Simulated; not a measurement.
# Charge state +1 of V_Ga in GaN (P6_3mc)

One charge state (+1) of a vacancy in GaN (P6_3mc), run in a cell of 72 host atoms with 1 Ga taken out.

Calculated with an electronic-structure code; plane-wave PAW DFT, r2SCAN and HSE06; relaxation and single points of a defect supercell at fixed charge in a uniform background.

This is a report of a sequence of runs, with most program output left out.

**1. Starting point**

The cell holds 71 atoms: 35 Ga and 36 N. Cell: a = 9.550 Å, b = 9.550 Å, c = 10.368 Å, α = 90.0°, β = 90.0°, γ = 120.0°. It derives from GaN (space group P6_3mc). Nearest the centre at fractional (0.444, 0.556, 0.500): N11 at 1.95 Å, N42 at 1.95 Å, N34 at 1.95 Å, N39 at 1.95 Å, Ga13 at 3.18 Å, Ga44 at 3.18 Å, Ga36 at 3.18 Å, Ga9 at 3.18 Å. The cell carries charge +1.

As a file:

```xyz
71
Lattice="9.5498 0.0000 0.0000 -4.7749 8.2704 0.0000 0.0000 0.0000 10.3677" Properties=species:S:1:pos:R:3 pbc="T T T"
Ga    1.5916    0.9189    2.5873
Ga    0.0000    1.8378    5.1792
N     1.5916    0.9189    4.5405
N     0.0000    1.8378    1.9486
Ga    1.5916    0.9189    7.7711
Ga    0.0000    1.8378   10.3630
N     1.5916    0.9189    9.7243
N     0.0000    1.8378    7.1324
Ga    0.0000    3.6757    2.5873
Ga   -1.5917    4.5947    5.1792
N     0.0000    3.6757    4.5405
N    -1.5917    4.5947    1.9486
Ga    0.0000    3.6757    7.7711
Ga   -1.5917    4.5947   10.3630
N     0.0000    3.6757    9.7243
N    -1.5917    4.5947    7.1324
Ga   -1.5917    6.4325    2.5873
Ga   -3.1833    7.3515    5.1792
N    -1.5917    6.4325    4.5405
N    -3.1833    7.3515    1.9486
Ga   -1.5917    6.4325    7.7711
Ga   -3.1833    7.3515   10.3630
N    -1.5917    6.4325    9.7243
N    -3.1833    7.3515    7.1324
Ga    4.7750    0.9189    2.5873
Ga    3.1832    1.8378    5.1792
N     4.7750    0.9189    4.5405
N     3.1832    1.8378    1.9486
Ga    4.7750    0.9189    7.7711
Ga    3.1832    1.8378   10.3630
N     4.7750    0.9189    9.7243
N     3.1832    1.8378    7.1324
Ga    3.1833    3.6757    2.5873
N     3.1833    3.6757    4.5405
N     1.5916    4.5947    1.9486
Ga    3.1833    3.6757    7.7711
Ga    1.5916    4.5947   10.3630
N     3.1833    3.6757    9.7243
N     1.5916    4.5947    7.1324
Ga    1.5917    6.4325    2.5873
Ga    0.0000    7.3515    5.1792
N     1.5917    6.4325    4.5405
N     0.0000    7.3515    1.9486
Ga    1.5917    6.4325    7.7711
Ga    0.0000    7.3515   10.3630
N     1.5917    6.4325    9.7243
N     0.0000    7.3515    7.1324
Ga    7.9582    0.9189    2.5873
Ga    6.3666    1.8378    5.1792
N     7.9582    0.9189    4.5405
N     6.3666    1.8378    1.9486
Ga    7.9582    0.9189    7.7711
Ga    6.3666    1.8378   10.3630
N     7.9582    0.9189    9.7243
N     6.3666    1.8378    7.1324
Ga    6.3666    3.6757    2.5873
Ga    4.7749    4.5947    5.1792
N     6.3666    3.6757    4.5405
N     4.7749    4.5947    1.9486
Ga    6.3666    3.6757    7.7711
Ga    4.7749    4.5947   10.3630
N     6.3666    3.6757    9.7243
N     4.7749    4.5947    7.1324
Ga    4.7749    6.4325    2.5873
Ga    3.1833    7.3515    5.1792
N     4.7749    6.4325    4.5405
N     3.1833    7.3515    1.9486
Ga    4.7749    6.4325    7.7711
Ga    3.1833    7.3515   10.3630
N     4.7749    6.4325    9.7243
N     3.1833    7.3515    7.1324
```

Known beforehand: the electronic dielectric constant, (5.83, 5.83, 6.02), and the static one, (10.10, 10.10, 11.19), computed on the host (DFPT, PBEsol).

The cell's shortest repeat is 9.5 Å.

Spin is on, and the cell's moment is fixed at 4 μB.

**2. Relaxing the atoms, r2SCAN**

Random displacements of about 0.05 Å break the site symmetry at the start, so that the relaxation can reach a distorted minimum if there is one. Forces are taken at one point at (¼, ¼, ¼). The cell holds 1 electron fewer than the neutral one, with a uniform background that keeps it neutral on the whole. The moment is locked at 4 μB to get this spin state; other moments, where tried, are runs of their own.

qp1_M4.relax/input.yaml

```yaml
crystal:
  lattice:
    - [3.18327261, 0.0, 0.0]
    - [-1.5916363, 2.75679494, 0.0]
    - [0.0, 0.0, 5.18383173]
  atoms:
    - { symbol: Ga, position: [0.666667, 0.333333, 0.499106] }
    - { symbol: Ga, position: [0.333333, 0.666667, 0.999106] }
    - { symbol: "N", position: [0.666667, 0.333333, 0.875894] }
    - { symbol: "N", position: [0.333333, 0.666667, 0.375894] }
  supercell: [3, 3, 2]
  defects: [{ vacancy: 33 }]
total_charge: 1
basis:
  ecutwfc: 500
  xc_grid: 2
hamiltonian:
  xc: r2scan
  pseudopotentials: { kind: paw, paw: { folder: soft_1 } }
kpoints:
  mp_grid: { grid: [1, 1, 1], shift: [0.25, 0.25, 0.25] }
magnetization:
  spin_polarized: true
  initial_magnetization: 4
  spin_locking: { lock_magnetization: hard }
scf:
  occupations: { method: fixed }
  max_iter: 80
output:
  forces: true
  charged_corrections:
    epsilon: [5.83, 5.83, 6.02]
    static_epsilon: [10.1, 10.1, 11.19]
    defect_position: [0.444444, 0.555556, 0.499553]
relax:
  f_tol: 0.02
  max_steps: 60
  random_displacement: { amplitude: 0.05, seed: 3558 }
checkpoint:
  write: "../qp1_M4.relax.run"
  compress: false
  write_wavefunctions: true
  write_every: 100000
```

Command:

```sh
dft run input.yaml --threads 32 --pin off --max-ram 84787MiB --backend cuda --events-out ev --progress --plain --runs-dir out --max-vram 78GiB
```

Elapsed: 8.1 s, on 1 × NVIDIA GB200 with 32 threads of Arm Neoverse V2, shared host; peak memory 2.2 GiB.

Step by step:

| step | energy less that of the first step (eV) | largest force component (eV/Å) |
| --- | --- | --- |
| 1 | 0.0000 | 2.0898 |
| 2 | -2.0515 | 0.8902 |
| 3 | -2.6443 | 0.0870 |
| 4 | -2.6476 | 0.0871 |
| 5 | -2.6501 | 0.0079 |
| 6 | -2.6501 | 0.0079 |

The atoms that moved most (Å, from the sites as typed, ahead of the random displacement, the mean shift of all atoms taken out):

| atom | dx | dy | dz | length |
| --- | --- | --- | --- | --- |
| N42 | 0.000 | 0.234 | -0.083 | 0.248 |
| N11 | -0.202 | -0.116 | -0.082 | 0.247 |
| N39 | 0.002 | -0.002 | 0.245 | 0.245 |
| N34 | 0.190 | -0.110 | -0.079 | 0.234 |
| Ga36 | 0.044 | -0.025 | 0.007 | 0.051 |
| Ga9 | 0.002 | -0.002 | -0.051 | 0.051 |
| Ga40 | 0.002 | -0.002 | -0.051 | 0.051 |
| Ga41 | -0.043 | 0.011 | 0.023 | 0.050 |

The largest force component ends at 0.0079 eV/Å, within the tolerance of 0.02 eV/Å. The energy fell by 2.65 eV, counted from the randomly displaced start.

The atoms nearest to the centre after the run:

| atom | distance (Å) |
| --- | --- |
| N34 | 2.180 |
| N11 | 2.188 |
| N42 | 2.193 |
| N39 | 2.203 |
| Ga26 | 3.207 |
| Ga10 | 3.208 |
| Ga2 | 3.211 |
| Ga57 | 3.211 |
| Ga9 | 3.213 |
| Ga13 | 3.213 |
| Ga41 | 3.213 |
| Ga44 | 3.213 |
| Ga40 | 3.214 |
| Ga65 | 3.214 |
| Ga33 | 3.216 |
| Ga36 | 3.218 |

**3. Single point**

The relaxed structure is kept and the sampling changed to a 2×2×2 shifted mesh. This run also reports how far each state near the gap is spread, and the spin density at the nuclei.

The sampling is now a 2×2×2 shifted mesh.

qp1_M4.semi/input.yaml

```yaml
crystal:
  checkpoint: "../qp1_M4.relax.run"
  host: checkpoint
total_charge: 1
basis:
  ecutwfc: 500
  xc_grid: 2
hamiltonian:
  xc: r2scan
  pseudopotentials: { kind: paw, paw: { folder: soft_1 } }
kpoints:
  mp_grid: { grid: [2, 2, 2], shift: [0.5, 0.5, 0.5] }
magnetization:
  spin_polarized: true
  initial_magnetization: 4
  spin_locking: { lock_magnetization: hard }
scf:
  occupations: { method: fermi_dirac, width: 0.01 }
  max_iter: 80
output:
  forces: true
  charged_corrections:
    epsilon: [5.83, 5.83, 6.02]
    static_epsilon: [10.1, 10.1, 11.19]
    defect_position: [0.444444, 0.555556, 0.499553]
  eigenvalues: true
  eigenstates: { localisation: true }
  efg: {}
checkpoint:
  read: "../qp1_M4.relax.run"
  write: "../qp1_M4.semi.run"
  compress: false
  write_wavefunctions: false
  write_every: 100000
```

The job ended after 8 s (1 × NVIDIA GB200 with 32 threads; peak memory 2.6 GiB; 1.9 min of CPU time).

Under r2SCAN at a 2×2×2 shifted mesh the largest force component on this structure is 0.04 eV/Å.

From eigenstates.tsv, first k-point; energies on the run's zero. The participation number counts the atoms that a state is spread over, of 71; bands count from 0.

| spin | band | energy (eV) | occupation | participation | largest share on | share |
| --- | --- | --- | --- | --- | --- | --- |
| down | 309 | 8.472 | 1.00 | 40.3 | N42 | 0.06 |
| down | 310 | 8.514 | 1.00 | 41.8 | N38 | 0.05 |
| down | 311 | 8.550 | 1.00 | 43.9 | N31 | 0.04 |
| down | 312 | 8.586 | 1.00 | 42.8 | N12 | 0.04 |
| down | 313 | 8.766 | 1.00 | 44.9 | N7 | 0.04 |
| down | 314 | 8.832 | 1.00 | 44.6 | N70 | 0.04 |
| down | 315 | 9.448 | 0.00 | 8.3 | N34 | 0.22 |
| down | 316 | 9.982 | 0.00 | 6.0 | N11 | 0.28 |
| down | 317 | 10.357 | 0.00 | 4.7 | N39 | 0.41 |
| down | 318 | 10.522 | 0.00 | 4.8 | N34 | 0.38 |
| down | 319 | 13.133 | 0.00 | 67.8 | N24 | 0.02 |
| up | 313 | 8.435 | 1.00 | 36.3 | N67 | 0.05 |
| up | 314 | 8.482 | 1.00 | 40.8 | N43 | 0.05 |
| up | 315 | 8.518 | 1.00 | 45.6 | N28 | 0.04 |
| up | 316 | 8.541 | 1.00 | 38.3 | N31 | 0.04 |
| up | 317 | 8.753 | 1.00 | 45.0 | N50 | 0.03 |
| up | 318 | 8.803 | 1.00 | 43.0 | N70 | 0.04 |
| up | 319 | 13.046 | 0.00 | 68.2 | N24 | 0.02 |
| up | 320 | 13.818 | 0.00 | 59.2 | N32 | 0.03 |
| up | 321 | 13.855 | 0.00 | 57.5 | N35 | 0.03 |
| up | 322 | 14.173 | 0.00 | 61.7 | Ga49 | 0.03 |
| up | 323 | 14.205 | 0.00 | 61.0 | N19 | 0.03 |

Under r2SCAN at the first k-point of a 2×2×2 shifted mesh, the highest filled state is spin down, spread over 45 of 71 atoms, and the lowest empty one, 0.62 eV above it, is spin down, spread over 8 of 71 atoms.

The largest moments in the atoms' spheres: N42 0.63, N11 0.63, N34 0.63, N39 0.62, N50 0.08, N27 0.08 μB.

Isotropic hyperfine couplings from the contact spin densities (Fermi contact term with core polarisation, no dipolar part), the largest:

| atom | isotope | distance from the centre (Å) | contact spin density (e/Å³) | A (MHz) |
| --- | --- | --- | --- | --- |
| Ga65 | 69Ga | 3.21 | -0.742 | -29.6 |
| Ga2 | 69Ga | 3.21 | -0.740 | -29.5 |
| Ga26 | 69Ga | 3.21 | -0.736 | -29.4 |
| Ga40 | 69Ga | 3.21 | -0.734 | -29.2 |
| Ga9 | 69Ga | 3.21 | -0.733 | -29.2 |
| Ga57 | 69Ga | 3.21 | -0.732 | -29.2 |
| Ga10 | 69Ga | 3.21 | -0.731 | -29.1 |
| Ga33 | 69Ga | 3.22 | -0.728 | -29.0 |
| Ga41 | 69Ga | 3.21 | -0.728 | -29.0 |
| Ga44 | 69Ga | 3.21 | -0.723 | -28.8 |

**4. Geometry, HSE06**

A change of functional changes the forces, most of all where a carrier localises, so the structure is relaxed again under HSE06.

The sampling is now one point at (¼, ¼, ¼).

qp1_M4.hrelax/input.yaml

```yaml
crystal:
  checkpoint: "../qp1_M4.relax.run"
  host: checkpoint
total_charge: 1
basis:
  ecutwfc: 420
  xc_grid: 2
hamiltonian:
  xc: hse06
  pseudopotentials: { kind: paw, paw: { folder: soft_1 } }
kpoints:
  mp_grid: { grid: [1, 1, 1], shift: [0.25, 0.25, 0.25] }
magnetization:
  spin_polarized: true
  initial_magnetization: 4
  spin_locking: { lock_magnetization: hard }
scf:
  occupations: { method: fixed }
  max_iter: 80
output:
  forces: true
  charged_corrections:
    epsilon: [5.83, 5.83, 6.02]
    static_epsilon: [10.1, 10.1, 11.19]
    defect_position: [0.444444, 0.555556, 0.499553]
relax:
  f_tol: 0.03
  max_steps: 40
  escape_saddle: false
checkpoint:
  write: "../qp1_M4.hrelax.run"
  compress: false
  write_wavefunctions: true
  write_every: 100000
```

Elapsed: 25 s, on 1 × NVIDIA GB200 with 32 threads; peak memory 2.7 GiB.

Step by step:

| step | energy less that of the first step (eV) | largest force component (eV/Å) |
| --- | --- | --- |
| 1 | 0.0000 | 0.2053 |
| 2 | -0.0072 | 0.0773 |
| 3 | -0.0084 | 0.0088 |

The atoms that moved most (Å):

| atom | dx | dy | dz | length |
| --- | --- | --- | --- | --- |
| Ga33 | 0.002 | -0.001 | -0.011 | 0.012 |
| N39 | 0.000 | 0.000 | 0.011 | 0.011 |
| Ga44 | 0.000 | 0.007 | 0.007 | 0.010 |
| Ga40 | 0.000 | 0.002 | -0.010 | 0.010 |
| Ga9 | -0.002 | -0.001 | -0.010 | 0.010 |
| Ga36 | 0.006 | -0.003 | 0.007 | 0.010 |
| Ga13 | -0.006 | -0.003 | 0.007 | 0.009 |
| N34 | 0.006 | -0.004 | -0.004 | 0.008 |

The largest force component ends at 0.0088 eV/Å, within the tolerance of 0.03 eV/Å. The energy fell by 0.01 eV.

The atoms nearest to the centre after the run:

| atom | distance (Å) |
| --- | --- |
| N34 | 2.188 |
| N11 | 2.193 |
| N42 | 2.197 |
| N39 | 2.214 |
| Ga10 | 3.214 |
| Ga26 | 3.214 |
| Ga2 | 3.216 |
| Ga57 | 3.217 |
| Ga41 | 3.217 |
| Ga65 | 3.220 |
| Ga9 | 3.222 |
| Ga13 | 3.222 |
| Ga40 | 3.223 |
| Ga44 | 3.223 |
| N35 | 3.225 |
| Ga33 | 3.227 |

**5. Single point**

This run also reports how far each state near the gap is spread, and the spin density at the nuclei.

qp1_M4.hyb/input.yaml

```yaml
crystal:
  checkpoint: "../qp1_M4.hrelax.run"
  host: checkpoint
total_charge: 1
basis:
  ecutwfc: 420
  xc_grid: 2
hamiltonian:
  xc: hse06
  pseudopotentials: { kind: paw, paw: { folder: soft_1 } }
kpoints:
  mp_grid: { grid: [1, 1, 1], shift: [0.25, 0.25, 0.25] }
magnetization:
  spin_polarized: true
  initial_magnetization: 4
  spin_locking: { lock_magnetization: hard }
scf:
  occupations: { method: fermi_dirac, width: 0.01 }
  max_iter: 80
output:
  forces: true
  charged_corrections:
    epsilon: [5.83, 5.83, 6.02]
    static_epsilon: [10.1, 10.1, 11.19]
    defect_position: [0.444444, 0.555556, 0.499553]
  eigenvalues: true
  eigenstates: { localisation: true }
  efg: {}
checkpoint:
  read: "../qp1_M4.hrelax.run"
  write: "../qp1_M4.hyb.run"
  compress: false
  write_wavefunctions: false
  write_every: 100000
```

Elapsed: 16 s, on 1 × NVIDIA GB200 with 32 threads; peak memory 2.8 GiB; 2.9 min of CPU time.

Under HSE06 at one point at (¼, ¼, ¼), the highest filled state is spin down, spread over 44 of 71 atoms, and the lowest empty one, 1.60 eV above it, is spin down, spread over 7 of 71 atoms.

The largest moments in the atoms' spheres: N42 0.64, N34 0.64, N11 0.64, N39 0.64, N27 0.07, N58 0.07 μB.

Contact couplings A = (2/3) μ0 ge μB gN μN ρs / (2S h), for each element's most abundant magnetic isotope:

| atom | isotope | distance from the centre (Å) | contact spin density (e/Å³) | A (MHz) |
| --- | --- | --- | --- | --- |
| Ga41 | 69Ga | 3.22 | -0.727 | -29.0 |
| Ga10 | 69Ga | 3.21 | -0.712 | -28.4 |
| Ga44 | 69Ga | 3.22 | -0.689 | -27.4 |
| Ga57 | 69Ga | 3.22 | -0.685 | -27.3 |
| Ga13 | 69Ga | 3.22 | -0.678 | -27.0 |

From the caveats of place-levels on the HSE06 run of this state at one point at (¼, ¼, ¼), each cut to its opening words:

- charge +1 (4 μB): how wide its charge is, is not read beside other atoms or cores, and a band state would take no correction
- charge +1 (4 μB): its displacements don't fall off away from the defect: farther atoms stand 0.01 Å off the host's places
- charge +1 (4 μB): flagged: stability check not made

**6. Outcome**

```yaml
charge: +1
total_moment: 4.00 μB, locked in the input
energy_over_the_lowest_state_of_this_charge_uncorrected: 0.03 eV
energy_gained_in_the_first_finished_relaxation_of_this_state_as_set_up: 2.65 eV, from the randomly displaced start
largest_displacement_from_the_ideal_sites_hse06: 0.26 Å, counted against the far atoms
atoms_nearest_to_the_centre_hse06: N 2.19, N 2.19, N 2.20, N 2.21, Ga 3.21, Ga 3.21, Ga 3.22, Ga 3.22, Ga 3.22, Ga 3.22, Ga 3.22, Ga 3.22, Ga 3.22, Ga 3.22 Å
correction_by_place_levels_image_charge_and_alignment_hse06: -0.12 eV
highest_filled_state_at_the_first_k_point_r2scan_2x2x2_shifted_mesh: spin down, spread over 45 of 71 atoms
lowest_empty_state_at_the_first_k_point_r2scan_2x2x2_shifted_mesh: 0.62 eV above it, spin down, spread over 8 of 71 atoms
largest_moment_in_an_atom_s_sphere_r2scan_2x2x2_shifted_mesh: 0.63 μB on N42, 2.2 Å from the centre; 3 others come within a tenth of that
largest_contact_hyperfine_coupling_r2scan_2x2x2_shifted_mesh: -30 MHz (69Ga, Ga65)
highest_filled_state_at_the_first_k_point_hse06_one_point_at: spin down, spread over 44 of 71 atoms
lowest_empty_state_at_the_first_k_point_hse06_one_point_at: 1.60 eV above it, spin down, spread over 7 of 71 atoms
largest_moment_in_an_atom_s_sphere_hse06_one_point_at: 0.64 μB on N42, 2.2 Å from the centre; 3 others come within a tenth of that
largest_contact_hyperfine_coupling_hse06_one_point_at: -29 MHz (69Ga, Ga41)
```

**Reading.** At charge +1 the cell relaxes by 2.65 eV from its start (a figure that depends in part on that start) in its first finished relaxation; after the last one (HSE06) atoms stand up to 0.26 Å from the ideal sites; at the first k-point (r2SCAN, 2×2×2 shifted mesh) the highest filled state is spread over 45 of 71 atoms and the lowest empty one lies 0.62 eV above it. place-levels (HSE06) holds charge +1 at 2 μB (lowest), 4 μB (0.04 eV over the lowest) and 0 μB (2.14 eV over the lowest), and puts (+1/0) at 0.64 eV above the valence top, with a gap of 3.20 eV. Another run of this charge, with another spin or start, lies 0.03 eV lower under HSE06 at one point at (¼, ¼, ¼), a margin that sampling or further relaxation can turn. The energy fell by 2.650 eV from the randomly displaced start; against the sites as typed, N42 ends farthest off, by 0.25 Å, once the mean shift is taken out. Under HSE06, from the first step to the last the energy fell by 0.008 eV, and the largest move was 0.012 Å (Ga33). What this leaves open (HSE06 results): one k-point off the zone centre stands for the whole zone.

[Logs are printed without paths, hosts, clocks, repeated set-up lines and the standing remarks that a program may print on its own settings, such as how far it seeks lower states.]

[Hosts, paths, dates, database ids (printed as entryN), source tags and the programs' standing remarks are cut or masked in the printed files.]

[A defect's name tells the site on which it was built; relaxed atoms can leave that site.]

[For some hosts the program warned that the k-mesh of the response run may be too coarse for force constants and the static dielectric constant; such warnings are not shown here.]
